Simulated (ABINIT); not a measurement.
# A GW chain in ABINIT: SnS2 (P-3m1), part 3 of 3

Aim: the G0W0 gap of SnS2 (P-3m1) on PBE, step by step.

ABINIT 10.8.3; PBE and many-body steps on it, plane waves. Known limits of the many-body steps: not at the basis limit; no spin-orbit coupling; coarse k mesh.

So far. Step 4 (Empty states on the mesh, 3×3×2 mesh, 179 bands): On this mesh the gap is 1.875 eV. The earlier step found 1.447 eV, so this mesh misses an edge. Step 5 (Screening, 3×3×2 mesh, 171 bands, screening to 163.3 eV): Local fields lower ε∞ by 14 %. On a Γ-centred mesh this coarse the value itself is usually too large, while a short band sum pulls it down.

### Step 6. Self-energy, 3×3×2 mesh, 171 bands, screening to 163.3 eV

The self-energy is evaluated for the states that the input lists, and the levels follow from it, in one-shot runs by the linearised quasiparticle equation.

This step: G0W0 on PBE, plane waves, norm-conserving pseudopotentials.

The input, run.abi:

```
acell 3*1.0 Angstrom
rprim 
  3.645599877581 0.000000028408 0.000000000000
  -1.822799963392 3.157182091815 0.000000000000
  0.000000000000 0.000000000000 5.893400000000
ntypat 2
znucl 50 16
natom 3
typat 1 2 2
xred 
  0.000000000000 0.000000000000 0.000000000000
  0.333333333333 0.666666666667 0.252321583226
  0.666666666667 0.333333333333 0.747678416774
pp_dirpath "pseudos"
pseudos "Sn.upf, S.upf"
ecut 38
ngkpt 3 3 2
nshiftk 1
shiftk 0 0 0
kptopt 1
chksymbreak 0
istwfk *1
occopt 1
irdwfk 1
optdriver 4
nband 171
gwcalctyp 0
ecutsigx 38
symsigma 1
nkptgw 2
kptgw 
  0.0000000000 0.0000000000 0.0000000000
  0.3333333333 0.0000000000 0.5000000000
bdgw 
  15 19
  16 19
ecuteps 6
irdscr 1
ppmodel 1
indata_prefix "in"
outdata_prefix "out"
tmpdata_prefix "tmp"
```

Launch:

```bash
> OMP_NUM_THREADS=1 mpirun -n 8 abinit run.abi > log
```

Numbers of over 12 decimals in the logs are rounded to 6 here.

What it wrote:

```text
.Version 10.8.3 of ABINIT. v10.8.2 released Aug 2026.

 Symmetries : space group P-3 m 1 (#164); Bravais hP (primitive hexag.)
[... echo of the input left out ...]
== DATASET  1 ==================================================================
-   mpi_nproc: 8, omp_nthreads: 1 (-1 if OMP is not activated)

--- !DatasetInfo
iteration_state: {dtset: 1, }
dimensions: {natom: 3, nkpt: 6, mband: 171, nsppol: 1, nspinor: 1, nspden: 1, mpw: 5179, }
cutoff_energies: {ecut:  38.0, pawecutdg:  -1.0, }
electrons: {nelect:   3.40000000E+01, charge:   0.00000000E+00, occopt:   1.00000000E+00, tsmear:   1.00000000E-02, }

 SIGMA: Calculation of the GW corrections

 Based on a program developped by R.W. Godby, V. Olevano, G. Onida, and L. Reining.
 Incorporated in ABINIT by V. Olevano, G.-M. Rignanese, and M. Torrent.
.Using double precision arithmetic ; gwpc =  8

[... cell and pseudopotentials left out ...]
--------------------------------------------------------------------------------

 ==== K-mesh for the wavefunctions ====
 Number of points in the irreducible wedge :     6
[... list of points left out ...]
 Together with 12 symmetry operations and time-reversal symmetry
 yields    18 points in the full Brillouin Zone.

 ==== Q-mesh for screening function ====
 Number of points in the irreducible wedge :     6
[... list of points left out ...]
 Together with 12 symmetry operations and time-reversal symmetry
 yields    18 points in the full Brillouin Zone.

 vcoul_init : cutoff-mode = AUXILIARY_FUNCTION
 q-points for optical limit:   1
     1)      0.000010    0.000020    0.000030
 setmesh: FFT mesh size selected  =    36x   36x   64
          total number of points  =        82944

 Number of electrons calculated from density =   34.0000; Expected =   34.0000
 average of density, n =  0.074276
 r_s =    1.4758
 omega_plasma =   26.2893 [eV]

 === KS Band Gaps ===
  >>>> For spin  1
   Minimum direct gap =   1.9244 [eV], located at k-point      :   0.0000  0.0000  0.0000
   Fundamental gap    =   1.8749 [eV], Top of valence bands at :   0.0000  0.0000  0.0000
                                       Bottom of conduction at :   0.3333  0.0000  0.5000
 SIGMA fundamental parameters:
 PLASMON POLE MODEL  1
 number of plane-waves for SigmaX                 5179
 number of plane-waves for SigmaC and W            313
 number of plane-waves for wavefunctions          5179
 number of bands                                   171
 number of independent spin polarizations            1
 number of spinorial components                      1
 number of k-points in IBZ                           6
 number of q-points in IBZ                           6
 number of symmetry operations                      12
 number of k-points in BZ                           18
 number of q-points in BZ                           18
 number of frequencies for dSigma/dE                 9
 frequency step for dSigma/dE [eV]                0.25
 number of omega for Sigma on real axis              0
 max omega for Sigma on real axis  [eV]           0.00
 zcut for avoiding poles [eV]                     0.10

 EPSILON^-1 parameters (SCR file):
 dimension of the eps^-1 matrix on file            313
 dimension of the eps^-1 matrix used               313
 number of plane-waves for wavefunctions          5179
 number of bands                                   171
 number of q-points in IBZ                           6
 number of frequencies                               2
 number of real frequencies                          1
 number of imag frequencies                          1

 matrix elements of self-energy operator (all in [eV])

 Perturbative Calculation

--- !SelfEnergy_ee
iteration_state: {dtset: 1, }
kpoint     : [   0.000,    0.000,    0.000, ]
spin       : 1
KS_gap     :    1.924
QP_gap     :    2.829
Delta_QP_KS:    0.905
data: !SigmaeeData |
     Band     E0 <VxcDFT>   SigX SigC(E0)      Z dSigC/dE  Sig(E)    E-E0       E
       15   4.423 -13.638 -16.286   2.020   0.769  -0.301 -14.121  -0.483   3.940
       16   4.423 -13.638 -16.286   2.020   0.769  -0.301 -14.121  -0.483   3.940
       17   4.746 -13.501 -16.066   1.904   0.771  -0.297 -14.011  -0.510   4.237
       18   6.671 -13.073  -8.876  -3.701   0.795  -0.257 -12.678   0.395   7.066
       19   8.466 -10.905  -6.205  -4.302   0.807  -0.239 -10.584   0.321   8.787

--- !SelfEnergy_ee
iteration_state: {dtset: 1, }
kpoint     : [   0.333,    0.000,    0.500, ]
spin       : 1
KS_gap     :    2.377
QP_gap     :    3.260
Delta_QP_KS:    0.883
data: !SigmaeeData |
     Band     E0 <VxcDFT>   SigX SigC(E0)      Z dSigC/dE  Sig(E)    E-E0       E
       16   3.696 -12.715 -15.586   2.132   0.771  -0.296 -13.285  -0.569   3.127
       17   4.244 -13.339 -16.038   2.036   0.769  -0.301 -13.849  -0.510   3.734
       18   6.621 -12.867  -8.978  -3.418   0.794  -0.260 -12.494   0.374   6.995
       19   9.731 -11.008  -6.284  -4.352   0.801  -0.249 -10.710   0.299  10.030

== END DATASET(S) ==============================================================
================================================================================

 -outvars: echo values of variables after computation  --------
           etotal      0.0000000000E+00
            nband         171
             nkpt           6
          spgroup         164
 [... the other variables as echoed above ...]

 Calculation completed.
```

It took 8.9 s on 8 MPI ranks of Arm Neoverse V2, shared host; peak memory 1.4 GiB; 70 s of CPU time.

Numbers from this step:

```
G0W0 gap on the points computed              : 2.758 eV
starting gap on the mesh                     : 1.875 eV
k of the valence top                         : 0, 0, 0
k of the conduction bottom                   : 0.3333, 0, 0.5
Z at the valence top                         : 0.771
Z at the conduction bottom                   : 0.794
least direct G0W0 gap on the computed points : 2.829 eV
```

The gap on the mesh goes from 1.87 eV to 2.76 eV, a correction of +0.88 eV. The start differs from the 1.45 eV found before because the two sample other k points.

Limits: finite bands, cutoff and mesh; no spin-orbit coupling; coarse k mesh. v1 is the top filled band, c1 the lowest empty one. The levels before and after the correction (eV, zero at the valence-band top of each column):

|  | conduction bottom | valence top |
| --- | --- | --- |
| Kohn-Sham | 1.87 | 0.00 |
| G0W0 | 2.76 | 0.00 |

|  | level | energy (eV) |
| --- | --- | --- |
| Kohn-Sham | Γ v3-v2 | -0.323 |
| Kohn-Sham | Γ v1 | 0.000 |
| Kohn-Sham | Γ c1 | 1.924 |
| Kohn-Sham | Γ c2 | 3.720 |
| Kohn-Sham | (0.333 0 0.5) v2 | -1.050 |
| Kohn-Sham | (0.333 0 0.5) v1 | -0.502 |
| Kohn-Sham | (0.333 0 0.5) c1 | 1.875 |
| Kohn-Sham | (0.333 0 0.5) c2 | 4.985 |
| G0W0 | Γ v3-v2 | -0.297 |
| G0W0 | Γ v1 | 0.000 |
| G0W0 | Γ c1 | 2.829 |
| G0W0 | Γ c2 | 4.550 |
| G0W0 | (0.333 0 0.5) v2 | -1.110 |
| G0W0 | (0.333 0 0.5) v1 | -0.503 |
| G0W0 | (0.333 0 0.5) c1 | 2.758 |
| G0W0 | (0.333 0 0.5) c2 | 5.793 |

### Step 7. Where the time went

Times are wall times on 8 MPI ranks of Arm Neoverse V2, shared host, good to a factor of about two.

| step | time | share | memory (GiB) |
| --- | --- | --- | --- |
| ground state | 12 s | 10 % | 0.73 |
| bands along the symmetry lines | 18 s | 14 % | 0.65 |
| empty states on the mesh | 70 s | 56 % | 10 |
| screening | 16 s | 13 % | 1.5 |
| self-energy | 8.9 s | 7 % | 1.4 |

### Step 8. Outcome

```yaml
pbe_gap: 1.38 eV, indirect
g0w0_gap_on_the_mesh: 2.76 eV
g0w0_gap_over_the_zone_rigid_shift: 2.26 eV
gw_settings: 3×3×2 mesh, 171 bands, screening to 163.3 eV, Godby-Needs plasmon pole
known_limits: not at the basis limit; no spin-orbit coupling; coarse k mesh
```

**Reading.** G0W0 moves the gap on the mesh from 1.87 eV to 2.76 eV (+0.88 eV), with Z of 0.77 and 0.79 at the edges. The mesh misses the band edges by 0.50 eV in all; a rigid shift gives 2.26 eV for the zone. Local fields lower the RPA ε∞ on this mesh from 13.27 to 11.40; a Γ-centred mesh this coarse tends to raise both, most where the direct gap is narrow, while a short band sum lowers them. Only 2 of the mesh's irreducible points were corrected, so a valley elsewhere could overtake. The dearest step here is «empty states on the mesh». Bands and cutoff are finite, so the gap is not at the basis limit. The miss can reach some tenths of an eV and take either sign; the mesh is an error of its own. In the G0W0 run levels were corrected at 2 k points alone, so a gap called «on the mesh» is the least over those, and an edge elsewhere would be missed. A denser mesh or path gives a starting gap of 1.38 eV: the GW mesh misses a band edge, so its gaps are not the fundamental one. The 3×3×2 mesh is coarse for this cell, which bears on the long-range parts of exchange and screening. The many-body steps are scalar-relativistic: spin-orbit coupling is not in them.

[Paths, hosts, dates, memory and timing lines, banners, echoed tables and standing remarks are left out of the program output.]

[Logs are printed without paths, hosts, clocks, repeated set-up lines and the standing remarks that a program may print on its own settings, such as how far it seeks lower states.]

[Runs of the session that timed out or met a known fault of the program may be left out.]

[Hosts, paths, dates, database ids (printed as entryN), source tags and the programs' standing remarks are cut or masked in the printed files.]

[G0W0 gaps are taken among the corrected bands and points alone; a level outside them can change the order at an edge.]

[Where the unnamed code stands beside ABINIT at settings called matched, ABINIT's density can come from a denser mesh and the files from another edition; pairs whose starting gaps differed by over 0.03 eV were left out, so agreement reads better than it is.]
